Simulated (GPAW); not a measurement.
Entries from a set of simulations; values are calculated unless marked as measured.

## A 8-layer slab of Sr(100) in an electric field

The cell holds 8 atoms: 8 Sr. Cell: a = 4.299 Å, b = 4.299 Å, c = 35.280 Å, α = 90.0°, β = 90.0°, γ = 90.0°. Vacuum lies along c.

```
Sr
1.0
     4.29921    0.00000    0.00000
     0.00000    4.29921    0.00000
     0.00000    0.00000   35.28000
Sr
8
Direct
  0.50000 0.50000 0.19841
  0.00000 0.00000 0.28458
  0.50000 0.50000 0.37075
  0.00000 0.00000 0.45692
  0.50000 0.50000 0.54304
  0.00000 0.00000 0.62929
  0.50000 0.50000 0.71624
  0.00000 0.00000 0.80054
```

```
method                                         : GPAW, PAW setups; slab in vacuum (and 2 further levels or steps)
program                                        : GPAW 26.7.0
settings of one run                            : mode pw, cutoff 400 eV, PBE, k mesh (7, 7), fermi-dirac smearing, smearing width 0.1 eV, nbands 160, dipole on, probe 4.8 Å
cost                                           : 9 runs, 70 min in all on 1 thread of Intel Xeon Platinum 8488C (Sapphire Rapids), shared host (the runs of this entry)
notes                                          : The in-plane lattice was kept as typed, which isn’t the functional’s own and leaves some strain; spin-orbit coupling and temperature are left out.
work function, upper and lower face            : 2.540 and 2.549 eV
dipole along the normal                        : 9.1e-4 e Å
induced dipole per field                       : 2.71 e Å per V/Å
out-of-plane polarisability per area, α/(ε0 A) : 26.6 Å
```

The field induces 2.71 e Å per V/Å, a polarisable thickness α/(ε0 A) of 26.6 Å beside 21.2 Å between the outermost nuclei. A perfect conductor would give the distance between its two image planes; a dielectric of thickness t gives t(1 - 1/ε). The measured value for polycrystalline Sr, which weights the faces of low work function, is 2.59 eV (as compiled in "Anisotropic work function of elemental crystals", 2019, arxiv:1902.07811); the relaxed upper face lies 0.050 eV under it with PBE. Measured work functions scatter by a tenth of an eV or more between methods.

[Logs are printed without paths, hosts, clocks, repeated set-up lines and the standing remarks that a program may print on its own settings, such as how far it seeks lower states.]

[Hosts, paths, dates, database ids (printed as entryN), source tags and the programs' standing remarks are cut or masked in the printed files.]
